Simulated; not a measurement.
# The complex As_O-Ir_Al in Al2O3 (R-3c) at charge 0, part 2 of 2

Wanted: the geometry of As_O-Ir_Al at charge 0 in Al2O3 (R-3c), and the states that it brings. We take a cell of 80 host atoms with 1 O and 1 Al taken out and 1 As and 1 Ir put in.

Plane-wave PAW DFT, PBEsol; relaxation and single points of a defect supercell.

So far: The structure; Relaxing the atoms, PBEsol.

## 3. Single point

Level of this step: plane-wave PAW DFT, PBEsol; single point of a neutral defect supercell on the structure relaxed with PBEsol; PAW set soft_1.

Defect states can disperse in a cell of this size, so the energy is taken again at a 2×2×2 shifted mesh, on the relaxed structure. This run also reports how far each state near the gap is spread, and the spin density at the nuclei.

The sampling is now a 2×2×2 shifted mesh.

File q0_M1.point/input.yaml:

```yaml
crystal:
  checkpoint: "../q0_M1.relax.run"
  host: checkpoint
basis:
  ecutwfc: 420
  xc_grid: 2
hamiltonian:
  xc: pbesol
  pseudopotentials: { kind: paw, paw: { folder: soft_1 }, xc_functional: pbe }
kpoints:
  mp_grid: { grid: [2, 2, 2], shift: [0.5, 0.5, 0.5] }
magnetization:
  spin_polarized: true
  initial_magnetization: 1
  spin_locking: { lock_magnetization: hard }
scf:
  occupations: { method: fermi_dirac, width: 0.01 }
  max_iter: 60
output:
  forces: true
  eigenvalues: true
  charged_corrections:
    epsilon: [3.29, 3.29, 3.26]
    static_epsilon: [9.66, 9.66, 11.75]
    defect_position: [0.525512, 0.35197, 0.449054]
  eigenstates: { localisation: true }
  populations: true
  efg: {}
checkpoint:
  read: "../q0_M1.relax.run"
  write: "../q0_M1.point.run"
  compress: false
  write_wavefunctions: false
  write_every: 100000
```

The run is started by

```bash
$ dft run input.yaml --threads 4 --pin off --max-ram 7536MiB --backend cpu --events-out ev --progress --plain --runs-dir out
```

Numbers of over 12 decimals in the logs are rounded to 6 here.

What it wrote:

```text
[...]
crystal.checkpoint: the structure is that of <dir>, a `relax` run, at its step 10: its result, under pbesol at a charge of 0 e; 80 atoms read, 0 with a starting moment; crystal.structure_sha256 for this input is
Ir: output.efg is read without spin–orbit coupling, which moves field gradients at and beside such atoms by some per cent and up to a factor of two; PAW files take it under magnetization.noncollinear and magnetization.spin_orbit
[...]
Crystal: 80 atoms, lattice volume = 684.717 Å³
Basis set: ecut = 420 eV, 13355 PW (Γ), exchange–correlation on 144×144×144 points (8 copies of the dense FFT grid, shifted against one another)
Bands: 284, of which v1, the nominal top of the filled ones, is band 204 counted from 1 (203 counted from 0)
Symmetry: 1 space group operations
[...]
k-points: 4 of 8 (time reversal used)
[...]
Starting moments: Σ|m| = 1 μB on 80 of 80 sites; this step starts from the density that it was given
[...]
SCF iter   7: F=-59343.760213 eV  HF=-59343.760213 eV  |F-HF|=1.04e-9  |Δ(HF+E_count)|=   1.46e-8  Δρ=5.38e-7 (↑5.38e-7 ↓5.26e-7)  dr2=7.48e-9  dr2_m=1.19e-10  M=1.000 μB ∫|m|=1.071 μB  ethr=2.46e-11  ⟨swp⟩=3.6  Hψ=5561  notcnv=0
SCF 1 converged in 7 iterations: F = -59343.760213 eV  dr2 = 7.48e-9
[...]
SCF converged after 7 iterations
Stability checked in part: among states of this total moment the steps that led to this state did not find it unstable. No probe was made; neither looks for a lower state of another moment (fixed_total_moment; see scf.lower_state_search)
Magnetization: 1.0000 μB (204.0000 up, 203.0000 down)
Absolute magnetization: 1.0715 μB (∫|ρ↑−ρ↓|, with the PAW one-centre terms)
[...]
Per-site moments (μB) at R_I (Å): [(0.000488033, 0.751580), (0.116590, 0.830262), (2.283243529347451e-5, 0.760748), [... 77 left out ...]
Free energy (F): -59343.760213 eV
[...]
Internal energy: -59343.760213 eV  (E = F + TS)
E sigma→0 (E₀):  -59343.760213 eV
Fermi energy:    11.558033 (↑ 12.375137, ↓ 11.335686) eV
[...]
--- Forces (eV/Å), atoms counted from 1 ---
  atom   1  Al     0.00163285     0.00078246    -0.00154158
  atom   2  Ir    -0.03613346     0.00030492    -0.03055798
  [... 13 atoms left out ...]
  atom  16  O      0.01736831     0.00502777     0.00625427
  [... 1 atom left out ...]
  atom  18  O      0.00333337     0.01056794     0.00023778
  [... 1 atom left out ...]
  atom  20  O     -0.01412324     0.00803363     0.01914851
  [... 5 atoms left out ...]
  atom  26  O      0.01473183     0.00771411     0.01647406
  [... 14 atoms left out ...]
  atom  41  Al    -0.00126540     0.00578235     0.01327972
  [... 5 atoms left out ...]
  atom  47  O     -0.00679203    -0.00744342     0.00002082
  [... 1 atom left out ...]
  atom  49  As    -0.01659700    -0.01276928     0.01159308
  [... 3 atoms left out ...]
  atom  53  Al     0.00070863     0.00344611    -0.00101441
  atom  54  Al    -0.00130233     0.00629612     0.00304807
  [... 26 atoms left out ...]
  max |Σ_I F_I| component: 3.12e-5 eV/Å
--- PAW observables at the nuclei: V_zz in 10²¹ V/m², potentials from the cell's mean, atoms counted from 1 ---
  [... 2 lines on atoms farther from the defect left out ...]
  atom   2  Ir V_zz =   -34.303602   η = 0.4023   by run symmetry: allowed
            electrostatic potential = -15788.206214 V   contact ρ = 13214354.966331 e/Å³   contact ρ_s (e/Å³): all electrons -1.149610, valence -0.613801
  [... 26 lines on atoms farther from the defect left out ...]
  atom  16  O  V_zz =    +3.645419   η = 0.5550   by run symmetry: allowed
[...]
atom  18  O  V_zz =    +6.424617   η = 0.7362   by run symmetry: allowed
[...]
atom  20  O  V_zz =    +7.556923   η = 0.6417   by run symmetry: allowed
[...]
atom  26  O  V_zz =    +7.266722   η = 0.8750   by run symmetry: allowed
[...]
atom  41  Al V_zz =    -4.776877   η = 0.7475   by run symmetry: allowed
[...]
atom  47  O  V_zz =    -6.664956   η = 0.9890   by run symmetry: allowed
[...]
atom  49  As V_zz =   +28.623515   η = 0.8308   by run symmetry: allowed
[...]
atom  53  Al V_zz =    -2.471316   η = 0.3398   by run symmetry: allowed
[...]
atom  54  Al V_zz =    -3.864691   η = 0.2069   by run symmetry: allowed
[...]
--- Band table (eV; the first three rows and the last of 8) ---
[...]
[... further k-points left out ...]
--- Löwdin populations: 80 sites ---
  site symbol       q [e]    m [muB]
     0     Al      1.7739     0.0009
     1     Ir     16.0188     0.1569
  [... 13 atoms left out ...]
    15      O      6.7812     0.0022
  [... 1 atom left out ...]
    17      O      6.7208     0.0056
  [... 1 atom left out ...]
    19      O      6.7224     0.0005
  [... 5 atoms left out ...]
    25      O      6.7235    -0.0004
  [... 14 atoms left out ...]
    40     Al      1.8919    -0.0033
  [... 5 atoms left out ...]
    46      O      6.7111     0.0040
  [... 1 atom left out ...]
    48     As     15.0697     0.5216
  [... 3 atoms left out ...]
    52     Al      1.8548     0.0592
    53     Al      1.8607     0.0208
  [... 26 atoms left out ...]
  spilling = 0.007705 (of n_electrons = 407.000000)
```

The job ended after 1.9 min (4 threads of Arm Neoverse V2, shared host; peak memory 4.2 GiB; 7.4 min of CPU time).

The column dr2 measures how far the density is from self-consistency, as an energy; F and HF (Harris–Foulkes) agree once it is small.

Under PBEsol at a 2×2×2 shifted mesh the largest force component on this structure is 0.04 eV/Å.

States next to the filling edge at the first k-point, on the run's own zero (eigenstates.tsv). The participation number counts the atoms that a state is spread over, of 80; bands count from 0.

```tsv
spin	band	energy (eV)	occupation	participation	largest share on	share
down	197	8.094	1.00	12.5	O58	0.24
down	198	9.174	1.00	8.4	Ir2	0.25
down	199	9.268	1.00	5.3	Ir2	0.38
down	200	9.553	1.00	6.4	Ir2	0.30
down	201	10.061	1.00	2.5	Ir2	0.62
down	202	10.824	1.00	6.6	Ir2	0.27
down	203	11.853	0.00	5.4	As49	0.38
down	204	13.562	0.00	3.0	Ir2	0.55
down	205	14.306	0.00	9.8	Ir2	0.28
down	206	14.715	0.00	34.4	Ir2	0.12
down	207	16.002	0.00	73.2	O25	0.03
up	198	9.048	1.00	7.9	Ir2	0.28
up	199	9.158	1.00	6.5	Ir2	0.32
up	200	9.424	1.00	7.3	Ir2	0.24
up	201	10.006	1.00	2.5	Ir2	0.62
up	202	10.679	1.00	6.5	Ir2	0.29
up	203	11.249	1.00	5.6	As49	0.36
up	204	13.504	0.00	3.0	Ir2	0.55
up	205	14.231	0.00	8.0	Ir2	0.31
up	206	14.675	0.00	46.7	Ir2	0.09
up	207	15.976	0.00	72.3	O25	0.03
up	208	16.587	0.00	24.2	Al41	0.11
```

Under PBEsol at the first k-point of a 2×2×2 shifted mesh, the highest filled state is spin up, spread over 6 of 80 atoms, and the lowest empty one, 0.60 eV above it, is spin down, spread over 5 of 80 atoms.

Löwdin populations of the atoms near the centre, and their excess over far atoms of the same element, which can also hold differences between inequivalent host sites (the log counts sites from 0):

```tsv
atom	distance from the centre (Å)	electrons	excess
As49	0.99	15.070	-
Ir2	1.18	16.019	-
O18	2.26	6.721	-0.056
Al53	2.36	1.855	0.111
O47	2.36	6.711	-0.065
O20	2.37	6.722	-0.054
O26	2.39	6.723	-0.053
O16	2.84	6.781	0.005
```

The largest moments in the atoms' spheres: As49 0.19, Ir2 0.12, O45 0.05, O65 0.04, O57 0.03, O58 0.02 μB.

Isotropic hyperfine couplings from the contact spin densities (Fermi contact term with core polarisation, no dipolar part), the largest:

```tsv
atom	isotope	distance from the centre (Å)	contact spin density (e/Å³)	A (MHz)
Al53	27Al	2.36	0.994	171.7
O45	17O	3.02	0.573	-51.5
Al54	27Al	2.91	0.281	48.6
O57	17O	3.02	0.380	-34.1
As49	75As	0.99	0.247	28.1
O65	17O	3.06	0.298	-26.8
Al41	27Al	2.88	-0.117	-20.2
O58	17O	3.59	0.207	-18.6
Al61	27Al	5.01	0.0916	15.8
O18	17O	2.26	0.166	-14.9
```

From the caveats of place-levels on the PBEsol run of this state at a 2×2×2 shifted mesh, each cut to its opening words:

- charge 0 (1 μB): its displacements don't fall off away from the defect: farther atoms stand 0.038 Å off the host's places

## 4. Summary of results

```yaml
charge: 0
total_moment: 1.00 μB, locked in the input
energy_gained_in_the_first_finished_relaxation_of_this_state_as_set_up: 9.87 eV, from the randomly displaced start
largest_displacement_from_the_ideal_sites: 0.52 Å
atoms_nearest_to_the_centre: As 0.99, Ir 1.18, O 2.26, Al 2.36, O 2.36, O 2.37, O 2.39 Å
highest_filled_state_at_the_first_k_point: spin up, spread over 6 of 80 atoms
lowest_empty_state_at_the_first_k_point: 0.60 eV above it, spin down, spread over 5 of 80 atoms
largest_contact_hyperfine_coupling: 172 MHz (27Al, Al53)
```

At charge 0 the cell relaxes by 9.87 eV from its start (a figure that depends in part on that start) in its first finished relaxation; after the last one (PBEsol) atoms stand up to 0.52 Å from the ideal sites; at the first k-point the highest filled state is spread over 6 of 80 atoms and the lowest empty one lies 0.60 eV above it. place-levels (PBEsol) holds charge 0 at 1 μB, and puts (+1/0) at 3.57 eV and (0/−1) at 3.80 eV above the valence top, with a gap of 6.04 eV. The energy fell by 9.865 eV from the randomly displaced start; against the sites as typed, Al41 ends farthest off, by 0.52 Å, once the mean shift is taken out. Keep in mind: PBEsol makes the gap too small and tends to spread out bound carriers; spin–orbit coupling, which can matter with heavy atoms, is left out.

[Logs are printed without paths, hosts, clocks, repeated set-up lines and the standing remarks that a program may print on its own settings, such as how far it seeks lower states.]

[Hosts, paths, dates, database ids (printed as entryN), source tags and the programs' standing remarks are cut or masked in the printed files.]

[A defect's name tells the site on which it was built; relaxed atoms can leave that site.]

[For some hosts the program warned that the k-mesh of the response run may be too coarse for force constants and the static dielectric constant; such warnings are not shown here.]
